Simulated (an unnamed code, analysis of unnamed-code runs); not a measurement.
# H_i (bond centre, by O) in Na2WO4 (Fd-3m): charge-transition levels and formation energies

Wanted: the transition levels of a hydrogen interstitial in Na2WO4 (Fd-3m), from a cell of 56 host atoms with 1 H put in.

Calculated with the unnamed code; place-levels on PBEsol runs: charge-transition levels and formation energies with image-charge correction and potential alignment at the atomic sites; PAW set soft_1.

## Step 1: The starting structure

The cell holds 57 atoms: 16 Na, 8 W, 32 O and 1 H. Its edges and angles: a = 9.109 Å, b = 9.109 Å, c = 9.109 Å, α = 90.0°, β = 90.0°, γ = 90.0°. It derives from Na2WO4 (space group Fd-3m). Nearest the centre at fractional (0.443, 0.443, 0.443): H57 at 0.00 Å, O53 at 0.89 Å, W24 at 0.90 Å, O47 at 2.25 Å, O42 at 2.25 Å, O52 at 2.25 Å, Na9 at 3.03 Å, Na1 at 3.03 Å.

Known beforehand: the electronic dielectric constant, 2.86, and the static one, 6.10, from a response run on this crystal (DFPT, PBEsol) at that run's own cell.

The cell's shortest repeat is 9.1 Å.

## Step 2: What was run first

A transition level is the Fermi level at which two charge states cost the same, so each charge needs its own total energy, at its own relaxed structure.

Random displacements of about 0.05 Å break the site symmetry at the start, so that the relaxation can reach a distorted minimum if there is one. Forces are taken at the zone centre alone. The cell holds 1 electron fewer than the neutral one, with a uniform background that keeps it neutral on the whole.

The sampling was tested on the host first: at the k-points planned (1x1x1 Gamma-centred) its energy lies 0.003 eV an atom from the dense-mesh value, under the bound of 0.02 eV set for this test; that bounds the host's error, not the defect's.

One state's input; the others differ in charge, spin, start and seed, and in occupations where the table says so.

File qp1.relax_smeared/input.yaml:

```yaml
crystal:
  lattice:
    - [9.10882359, 0.0, 0.0]
    - [0.0, 9.10882359, 0.0]
    - [0.0, 0.0, 9.10882359]
  atoms:
    - { symbol: Na, position: [0.125, 0.375, 0.375] }
    - { symbol: Na, position: [0.125, 0.875, 0.875] }
[... 2 atom lines left out ...]
    - { symbol: Na, position: [0.375, 0.125, 0.375] }
[... 3 atom lines left out ...]
    - { symbol: Na, position: [0.375, 0.375, 0.125] }
[... 4 atom lines left out ...]
    - { symbol: Na, position: [0.125, 0.625, 0.625] }
    - { symbol: Na, position: [0.625, 0.125, 0.625] }
    - { symbol: Na, position: [0.625, 0.625, 0.125] }
    - { symbol: W, position: [0.25, 0.25, 0.75] }
    - { symbol: W, position: [0.25, 0.75, 0.25] }
[... 5 atom lines left out ...]
    - { symbol: W, position: [0.5, 0.5, 0.5] }
    - { symbol: O, position: [0.36327612, 0.13672388, 0.63672388] }
    - { symbol: O, position: [0.36327612, 0.63672388, 0.13672388] }
[... 2 atom lines left out ...]
    - { symbol: O, position: [0.13672388, 0.36327612, 0.63672388] }
[... 1 atom line left out ...]
    - { symbol: O, position: [0.63672388, 0.36327612, 0.13672388] }
[... 2 atom lines left out ...]
    - { symbol: O, position: [0.13672388, 0.63672388, 0.36327612] }
    - { symbol: O, position: [0.63672388, 0.13672388, 0.36327612] }
[... 6 atom lines left out ...]
    - { symbol: O, position: [0.38672388, 0.61327612, 0.61327612] }
[... 4 atom lines left out ...]
    - { symbol: O, position: [0.61327612, 0.38672388, 0.61327612] }
[... 4 atom lines left out ...]
    - { symbol: O, position: [0.61327612, 0.61327612, 0.38672388] }
    - { symbol: O, position: [0.38672388, 0.38672388, 0.38672388] }
[... 3 atom lines left out ...]
    - { symbol: H, position: [0.442943, 0.442943, 0.442943] }
  host:
    repeats: [1, 1, 1]
    atoms:
      - { symbol: Na, position: [0.125, 0.375, 0.375] }
      - { symbol: Na, position: [0.125, 0.875, 0.875] }
      # ... 54 more atoms of the perfect host
total_charge: 1
basis:
  ecutwfc: 420
  xc_grid: 2
hamiltonian:
  xc: pbesol
  pseudopotentials: { kind: paw, paw: { folder: soft_1 }, xc_functional: pbe }
kpoints:
  mp_grid: { grid: [1, 1, 1] }
scf:
  occupations: { method: fermi_dirac, width: 0.01 }
  max_iter: 60
output:
  forces: true
  charged_corrections:
    epsilon: 2.86
    static_epsilon: 6.1
    defect_position: [0.442943, 0.442943, 0.442943]
relax:
  f_tol: 0.01
  max_steps: 80
  random_displacement: { amplitude: 0.05, seed: 2722 }
checkpoint:
  write: "../qp1.relax_smeared.run"
  compress: false
  write_wavefunctions: true
  write_every: 100000
```

Started as:

```
$ dft run input.yaml --threads 4 --pin off --max-ram 7536MiB --backend cpu --events-out ev --progress --plain --runs-dir out
```

The run of this state that the levels use, under PBEsol:

File qp1.point/input.yaml:

```yaml
crystal:
  checkpoint: "../qp1.relax_smeared.run"
  host: checkpoint
total_charge: 1
basis:
  ecutwfc: 420
  xc_grid: 2
hamiltonian:
  xc: pbesol
  pseudopotentials: { kind: paw, paw: { folder: soft_1 }, xc_functional: pbe }
kpoints:
  mp_grid: { grid: [1, 1, 1] }
scf:
  occupations: { method: fermi_dirac, width: 0.01 }
  max_iter: 60
output:
  forces: true
  eigenvalues: true
  charged_corrections:
    epsilon: 2.86
    static_epsilon: 6.1
    defect_position: [0.442943, 0.442943, 0.442943]
  eigenstates: { localisation: true }
  populations: true
  band_densities: [{ bands: [v1, v1] }, { bands: [c1, c1] }]
  write_density: true
  write_potential: true
  volumetric_format: npy
  elf: true
checkpoint:
  read: "../qp1.relax_smeared.run"
  write: "../qp1.point.run"
  compress: false
  write_wavefunctions: false
  write_every: 100000
```

Started as:

```
$ dft run input.yaml --threads 4 --pin off --max-ram 7536MiB --backend cpu --events-out ev --progress --plain --runs-dir out
```

Relaxations under PBEsol at the zone centre alone; times on 4 threads of Arm Neoverse V2, shared host:

| charge | moment (μB) | occupations | outcome | steps | largest displacement against the far atoms (Å) | time |
| --- | --- | --- | --- | --- | --- | --- |
| 0 | 1 | fermi-dirac | converged | 30 | 1.44 | 5.3 min |
| +1 | 0 | fermi-dirac | converged | 17 | 1.69 | 93 s |

Single points under PBEsol at the zone centre alone; times on 4 threads of Arm Neoverse V2, shared host:

| charge | moment (μB) | occupations | outcome | time |
| --- | --- | --- | --- | --- |
| 0 | 1 | fermi-dirac | converged | 15 s |
| +1 | 0 | fermi-dirac | converged | 3.9 s |

Distances (Å) from H57 to the nearest atoms after relaxation with PBEsol:

| charge | moment (μB) | 1. | 2. | 3. | 4. | 5. | 6. |
| --- | --- | --- | --- | --- | --- | --- | --- |
| 0 | 1 | O 0.99 | W 2.29 | Na 2.29 | Na 2.30 | O 2.30 | O 2.32 |
| +1 | 0 | O 1.06 | O 1.51 | Na 2.17 | W 2.37 | W 2.56 | O 2.69 |

## Step 3: Placing the levels, PBEsol

A charged cell interacts with its images and the background, and its potential has another zero than the host's. place-levels removes the first by a point-charge model, screened by the static dielectric constant since the ions have relaxed around the charge, and the second by comparing potentials at atoms far from the defect.

The host is a run of the defect-free crystal in the same cutoffs, grids and k-points, so that basis and sampling errors cancel in part in the differences. Its band edges come from a run of the primitive cell that searches the zone for them. Chemical potentials are energies per atom of H (H2 molecule), run with the same functional and cutoff.

File levels.point.yaml:

```yaml
host:
  run: host.point.run
  levels_from: { run: edges.point.run }
states: [q0_M1.point.run, qp1.point.run]
geometry_from:
  q0_M1.point.run: q0_M1.relax_smeared.run
  qp1.point.run: qp1.relax_smeared.run
  host.point.run: host.relax.run
chemical_potentials:
  H:
    energy: -15.609228
    dataset: "<sha256 of the dataset>"
epsilon: 2.86
static_epsilon: 6.1
vertical:
  - { from: qp1.point.run, to: qp1.point_neutral.run }
```

Started as:

```
$ dft place-levels levels.point.yaml -- --threads 4 --pin off --max-ram 7536MiB
```

Run time: 0.21 s. Hardware: 4 threads of Arm Neoverse V2, shared host.

Before running: what should come out for the gap of the host and level (plus 1/0)?

Of the charges placed (0 and +1), the lowest changes at 4.07 eV (+1/0) above the valence top, in a gap of 4.98 eV. Charges above +1 and below 0 were not placed, so these runs say nothing of levels that involve them. States placed: +1 at 0 μB; 0 at 1 μB. Other spin states or structures, where not listed, weren't placed.

```
gap of the host                                                             : 4.98 eV (PBEsol)
level (plus 1/0)                                                            : 4.07 eV above the valence top
lowest of the charges placed, just above the valence top (0.02 eV)          : +1
lowest of the charges placed, just below the conduction bottom (0.02 eV)    : 0
lowest formation energy at mid-gap of the charges run, elemental references : 0.55 eV
```

At charge 0 and +1 the atom put in ends up to 1.7 Å from its starting place, so the name tells the start alone and the levels can join different sites. H is taken at its element; compounds, which aren't counted here, bound the chemical potentials and would shift these formation energies. The program doubts the alignment of potentials for at least one state, a sign that the cell is small. Keep in mind: sampling at the zone centre alone can move energies of charged and open-shell states by tenths of an eV or more in cells of this size; PBEsol makes the gap too small and tends to spread out bound carriers; where a gas molecule sets a chemical potential or the host's formation energy, its binding is uncorrected; spin–orbit coupling, which can matter with heavy atoms, is left out.

[Logs are printed without paths, hosts, clocks, repeated set-up lines and the standing remarks that a program may print on its own settings, such as how far it seeks lower states.]

[Hosts, paths, dates, database ids (printed as entryN), source tags and the programs' standing remarks are cut or masked in the printed files.]

[Where a table of states has a column of steps, it counts the stored structures, which are thinned; the runs took as many ionic steps or more.]

[A defect's name tells the site on which it was built; relaxed atoms can leave that site.]

[For some hosts the program warned that the k-mesh of the response run may be too coarse for force constants and the static dielectric constant; such warnings are not shown here.]
